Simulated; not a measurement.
# V_O in MgO (Fm-3m), charge −1, part 2 of 2

Wanted: the geometry of V_O at charge −1 in MgO (Fm-3m), and the states that it brings. We take a cell of 54 host atoms with 1 O taken out.

Plane-wave PAW DFT, r2SCAN; relaxation and single points of a defect supercell at fixed charge in a uniform background.

So far: Set-up; Relaxation, r2SCAN.

### Step 3. Single point

Level of this step: plane-wave PAW DFT, r2SCAN; single point of a charged defect supercell on the structure relaxed with r2SCAN; PAW set soft_1.

Defect states can disperse in a cell of this size, so the energy is taken again at a 2×2×2 shifted mesh, on the relaxed structure. This run also reports how far each state near the gap is spread, and the spin density at the nuclei.

The sampling is now a 2×2×2 shifted mesh.

Input file qm1_M1.point/input.yaml:

```yaml
crystal:
  checkpoint: "../qm1_M1.relax.run"
  host: checkpoint
total_charge: -1
basis:
  ecutwfc: 500
  xc_grid: 2
hamiltonian:
  xc: r2scan
  pseudopotentials: { kind: paw, paw: { folder: soft_1 } }
kpoints:
  mp_grid: { grid: [2, 2, 2], shift: [0.5, 0.5, 0.5] }
magnetization:
  spin_polarized: true
  initial_magnetization: 1
  spin_locking: { lock_magnetization: hard }
scf:
  occupations: { method: fermi_dirac, width: 0.01 }
  max_iter: 60
output:
  forces: true
  eigenvalues: true
  charged_corrections:
    epsilon: 3.24
    static_epsilon: 10.37
    defect_position: [0.5, 0.5, 0.5]
  eigenstates: { localisation: true }
  populations: true
  efg: {}
checkpoint:
  read: "../qm1_M1.relax.run"
  write: "../qm1_M1.point.run"
  compress: false
  write_wavefunctions: false
  write_every: 100000
```

Launch:

```console
$ dft run input.yaml --threads 4 --pin off --max-ram 7536MiB --backend cpu --events-out ev --progress --plain --runs-dir out
```

Numbers of over 12 decimals in the logs are rounded to 6 here.

Log:

```text
[...]
crystal.checkpoint: the structure is that of <dir>, a `relax` run, at its step 5: its result, under r2scan at a charge of -1 e; 53 atoms read, 0 with a starting moment; crystal.structure_sha256 for this input is
[...]
Crystal: 53 atoms, lattice volume = 525.742 Å³
Basis set: ecut = 500 eV, 13371 PW (Γ), exchange–correlation on 144×144×144 points (8 copies of the dense FFT grid, shifted against one another)
Bands: 267, of which v1, the nominal top of the filled ones, is band 214 counted from 1 (213 counted from 0)
Symmetry: 1 space group operations
[...]
k-points: 4 of 8 (time reversal used)
[...]
Stability of the state it starts from, as read at its close in the collinear treatment: not read, because the mixer in use, unlike msr1, does not test its closes by its own steps (another_mixer); its run was given moments
Starting moments: Σ|m| = 1 μB on 53 of 53 sites; this step starts from the density that it was given
[...]
SCF iter  11: F=-66867.669419 eV  HF=-66867.669419 eV  |F-HF|=4.66e-9  |Δ(HF+E_count)|=   7.02e-8  Δρ=1.41e-6 (↑1.41e-6 ↓1.34e-6)  dr2=2.15e-8  dr2_τ=4.27e-10  dr2_m=2.71e-10  M=1.000 μB ∫|m|=1.016 μB  ethr=2.34e-11  ⟨swp⟩=10.5  Hψ=10030  notcnv=0
SCF 1 converged in 11 iterations: F = -66867.669419 eV  dr2 = 2.15e-8
[...]
this state was not tested for a lower state beside it, because the mixer in use, unlike msr1, does not test its closes by its own steps (another_mixer; see scf.mixing.algorithm and scf.lower_state_search)
SCF converged after 11 iterations
Magnetization: 1.0000 μB (214.0000 up, 213.0000 down)
Absolute magnetization: 1.0155 μB (∫|ρ↑−ρ↓|, with the PAW one-centre terms)
[...]
Per-site moments (μB) at R_I (Å): [(0.00529304, 0.881072), (0.00982303, 0.880920), (0.00566703, 0.878793), [... 50 left out ...]
Free energy (F): -66867.669419 eV
[...]
Internal energy: -66867.669419 eV  (E = F + TS)
E sigma→0 (E₀):  -66867.669419 eV
Fermi energy:    13.164661 (↑ 13.632891, ↓ 11.570962) eV
[...]
--- Forces (eV/Å), atoms counted from 1 ---
  atom   1  Mg    -0.00059914    -0.00096728     0.00175610
  atom   2  O     -0.00642897    -0.00606585    -0.00682123
  [... 7 atoms left out ...]
  atom  10  O     -0.10877562    -0.13020591    -0.13017871
  [... 1 atom left out ...]
  atom  12  O      0.13347433     0.00327267    -0.13105027
  [... 3 atoms left out ...]
  atom  16  O      0.12867949    -0.12981955    -0.00040722
  [... 9 atoms left out ...]
  atom  26  O     -0.12849989    -0.12725329    -0.10726279
  [... 1 atom left out ...]
  atom  28  Mg     0.11082607     0.11684353     0.27057959
  [... 3 atoms left out ...]
  atom  32  Mg     0.10846188     0.27397817     0.11422758
  [... 1 atom left out ...]
  atom  34  Mg    -0.26818154    -0.10925358    -0.10972167
  [... 9 atoms left out ...]
  atom  44  Mg     0.27009970     0.11266048     0.10648919
  [... 1 atom left out ...]
  atom  46  Mg    -0.11066402    -0.27131032    -0.10933849
  [... 3 atoms left out ...]
  atom  50  Mg    -0.10948226    -0.11616289    -0.26866414
  [... 3 atoms left out ...]
  max |Σ_I F_I| component: 2.68e-2 eV/Å
--- PAW observables at the nuclei: V_zz in 10²¹ V/m², potentials from the cell's mean, atoms counted from 1 ---
  [... 18 lines on atoms farther from the defect left out ...]
  atom  10  O  V_zz =    -0.183230   η = 0.5149   by run symmetry: allowed
            electrostatic potential = -623.588297 V   contact ρ = 2154.298524 e/Å³   contact ρ_s (e/Å³): all electrons +0.542948, valence +0.535696
  [... 2 lines on atoms farther from the defect left out ...]
  atom  12  O  V_zz =    -0.177882   η = 0.9427   by run symmetry: allowed
[...]
atom  16  O  V_zz =    -0.177210   η = 0.9499   by run symmetry: allowed
[...]
atom  26  O  V_zz =    -0.181937   η = 0.5051   by run symmetry: allowed
[...]
atom  28  Mg V_zz =    +0.130828   η = 0.1233   by run symmetry: allowed
[...]
atom  32  Mg V_zz =    +0.126177   η = 0.0614   by run symmetry: allowed
[...]
atom  34  Mg V_zz =    +0.127419   η = 0.0740   by run symmetry: allowed
[...]
atom  44  Mg V_zz =    +0.128238   η = 0.0838   by run symmetry: allowed
[...]
atom  46  Mg V_zz =    +0.127061   η = 0.0944   by run symmetry: allowed
[...]
atom  50  Mg V_zz =    +0.124189   η = 0.0725   by run symmetry: allowed
[...]
--- Charged-cell corrections in eV (Makov–Payne, q = -1.000 e, ε = 3.240 of the electrons, 10.370 with the ions) ---
[...]
E_corr1          = +0.795229  (monopole, q²α_M/2εL)
  F Makov-Payne    = n/a  (the rows are of the electrons' constant alone; dft place-levels tells what screens the charge)
[...]
--- Band table (eV; the first three rows and the last of 8) ---
[...]
[... further k-points left out ...]
--- Löwdin populations: 53 sites ---
  site symbol       q [e]    m [muB]
     0     Mg      8.4654     0.0219
     1      O      7.4276     0.0133
  [... 7 atoms left out ...]
     9      O      7.4327     0.0122
  [... 1 atom left out ...]
    11      O      7.4319     0.0132
  [... 3 atoms left out ...]
    15      O      7.4319     0.0132
  [... 9 atoms left out ...]
    25      O      7.4327     0.0122
  [... 1 atom left out ...]
    27     Mg      8.6209     0.0314
  [... 3 atoms left out ...]
    31     Mg      8.6209     0.0315
  [... 1 atom left out ...]
    33     Mg      8.6213     0.0314
  [... 9 atoms left out ...]
    43     Mg      8.6210     0.0314
  [... 1 atom left out ...]
    45     Mg      8.6210     0.0315
  [... 3 atoms left out ...]
    49     Mg      8.6214     0.0314
  [... 3 atoms left out ...]
  spilling = 0.010164 (of n_electrons = 427.000000)
```

The job ended after 2.8 min (4 threads of Arm Neoverse V1, shared host; peak memory 3.9 GiB).

Under r2SCAN at a 2×2×2 shifted mesh the largest force component on this structure is 0.27 eV/Å, so it isn't at rest in these settings.

From eigenstates.tsv, first k-point; energies on the run's zero. The participation number counts the atoms that a state is spread over, of 53; bands count from 0.

| spin | band | energy (eV) | occupation | participation | largest share on | share |
| --- | --- | --- | --- | --- | --- | --- |
| down | 207 | 6.524 | 1.00 | 17.3 | O12 | 0.09 |
| down | 208 | 6.644 | 1.00 | 26.4 | O2 | 0.06 |
| down | 209 | 6.644 | 1.00 | 26.4 | O2 | 0.06 |
| down | 210 | 6.890 | 1.00 | 26.8 | O2 | 0.06 |
| down | 211 | 6.890 | 1.00 | 26.7 | O24 | 0.06 |
| down | 212 | 9.892 | 1.00 | 12.1 | Mg34 | 0.11 |
| down | 213 | 12.990 | 0.00 | 51.3 | Mg1 | 0.02 |
| down | 214 | 14.203 | 0.00 | 30.2 | Mg32 | 0.06 |
| down | 215 | 14.634 | 0.00 | 18.6 | Mg32 | 0.11 |
| down | 216 | 14.634 | 0.00 | 18.6 | Mg50 | 0.10 |
| down | 217 | 15.188 | 0.00 | 48.7 | Mg34 | 0.03 |
| up | 208 | 6.619 | 1.00 | 26.4 | O2 | 0.06 |
| up | 209 | 6.619 | 1.00 | 26.4 | O2 | 0.06 |
| up | 210 | 6.864 | 1.00 | 27.0 | O2 | 0.06 |
| up | 211 | 6.865 | 1.00 | 27.0 | O24 | 0.06 |
| up | 212 | 9.677 | 1.00 | 12.4 | Mg34 | 0.11 |
| up | 213 | 12.920 | 1.00 | 51.4 | Mg1 | 0.02 |
| up | 214 | 14.160 | 0.00 | 30.9 | Mg32 | 0.06 |
| up | 215 | 14.394 | 0.00 | 16.6 | Mg32 | 0.12 |
| up | 216 | 14.395 | 0.00 | 16.6 | Mg50 | 0.11 |
| up | 217 | 15.124 | 0.00 | 48.6 | Mg34 | 0.03 |
| up | 218 | 15.413 | 0.00 | 49.7 | Mg1 | 0.03 |

Valence electrons by atom (Löwdin), nearest atoms first, with the excess over far atoms of the same element, which can also hold differences between inequivalent host sites (the log counts sites from 0):

| atom | distance from the centre (Å) | electrons | excess |
| --- | --- | --- | --- |
| Mg32 | 2.16 | 8.621 | 0.158 |
| Mg28 | 2.16 | 8.621 | 0.158 |
| Mg44 | 2.16 | 8.621 | 0.158 |
| Mg34 | 2.16 | 8.621 | 0.158 |
| Mg50 | 2.16 | 8.621 | 0.158 |
| Mg46 | 2.16 | 8.621 | 0.158 |
| O10 | 3.03 | 7.433 | 0.003 |
| O16 | 3.03 | 7.432 | 0.002 |

The atoms' spheres hold 0.40 of the 1 μB, none over 0.02 μB.

Isotropic hyperfine couplings from the contact spin densities (Fermi contact term with core polarisation, no dipolar part), the largest:

| atom | isotope | distance from the centre (Å) | contact spin density (e/Å³) | A (MHz) |
| --- | --- | --- | --- | --- |
| O16 | 17O | 3.03 | 0.951 | -85.5 |
| O39 | 17O | 3.03 | 0.951 | -85.5 |
| O43 | 17O | 3.03 | 0.951 | -85.5 |
| O31 | 17O | 3.03 | 0.951 | -85.4 |
| O12 | 17O | 3.03 | 0.951 | -85.4 |
| O24 | 17O | 3.03 | 0.950 | -85.4 |
| O53 | 17O | 5.23 | 0.787 | -70.7 |
| O2 | 17O | 5.23 | 0.787 | -70.7 |
| O37 | 17O | 4.27 | 0.736 | -66.2 |
| O49 | 17O | 4.27 | 0.736 | -66.2 |

From the caveats of place-levels on the r2SCAN run of this state at a 2×2×2 shifted mesh, each cut to its opening words:

- charge −1 (1 μB): it parts from the run at its places by a charge that spreads by about 2.5 Å along one vector (1.3 Å or more is wide), by its potential at epsilon 3.24, taken [...]
- charge −1 (1 μB): a band-filling correction moves a carrier to the host's band edge, which changes its energy by -1.201 eV
- charge −1 (1 μB): its alignment with the host at atomic sites is doubtful: the cell is too small to show whether the defect's potential has decayed: take a larger one
- charge −1 (1 μB): the host's ions (past the first shell or, of a walk that freed a part, those that it held) aren't shown at rest: they stand up to 0.011 Å off their sites, 0.21 [...]
- charge −1 (1 μB): its moments are held at its close (magnetization.spin_locking), by a field of 0.175 eV a Bohr magneton, and its energy and levels are of the state that this [...]
- charge −1 (1 μB): flagged: stability check not made

### Step 4. What came out

```
charge                                                                 : −1
total moment                                                           : 1.00 μB, locked in the input
energy gained in the first finished relaxation of this state as set up : 0.68 eV, from the randomly displaced start
largest displacement from the ideal sites                              : 0.02 Å
atoms nearest to the centre                                            : Mg 2.16, Mg 2.16, Mg 2.16, Mg 2.16, Mg 2.16, Mg 2.16 Å
states at the filling edge                                             : highest filled above lowest empty
```

In words: At charge −1 the cell relaxes by 0.68 eV from its start (a figure that depends in part on that start) in its first finished relaxation; after the last one (r2SCAN) atoms stand up to 0.02 Å from the ideal sites. place-levels (r2SCAN) holds charge −1 at 1 μB, and puts (0/−1) at 5.28 eV (with band filling) above the valence top, with a gap of 5.23 eV. The energy fell by 0.683 eV from the randomly displaced start; against the sites as typed, Mg32 ends farthest off, by 0.02 Å, once the mean shift is taken out. Against a neutral run at the same places, place-levels reads the difference in charge as wide (2.51 Å where it is widest against the cell, wide from 1.28 Å); the carrier so read can be that of either run. Under r2SCAN at a 2×2×2 shifted mesh, the highest filled level lies above the lowest empty one, over k-points or spin channels, under a smearing of 0.01 eV. Under r2SCAN at a 2×2×2 shifted mesh, the place-levels run that reads this state adds a band-filling term of -1.20 eV, which it does where it finds carriers beyond a band edge of the host. Under r2SCAN the spin or a carrier reads as spread out; as far as it is, those hyperfine couplings shrink as the cell grows and aren't those of a centre alone. Limits: r2SCAN makes the gap too small and tends to spread out bound carriers; force components of up to 0.27 eV/Å remain in a run at the final settings.

[Logs are printed without paths, hosts, clocks, repeated set-up lines and the standing remarks that a program may print on its own settings, such as how far it seeks lower states.]

[Hosts, paths, dates, database ids (printed as entryN), source tags and the programs' standing remarks are cut or masked in the printed files.]

[A defect's name tells the site on which it was built; relaxed atoms can leave that site.]

[For some hosts the program warned that the k-mesh of the response run may be too coarse for force constants and the static dielectric constant; such warnings are not shown here.]
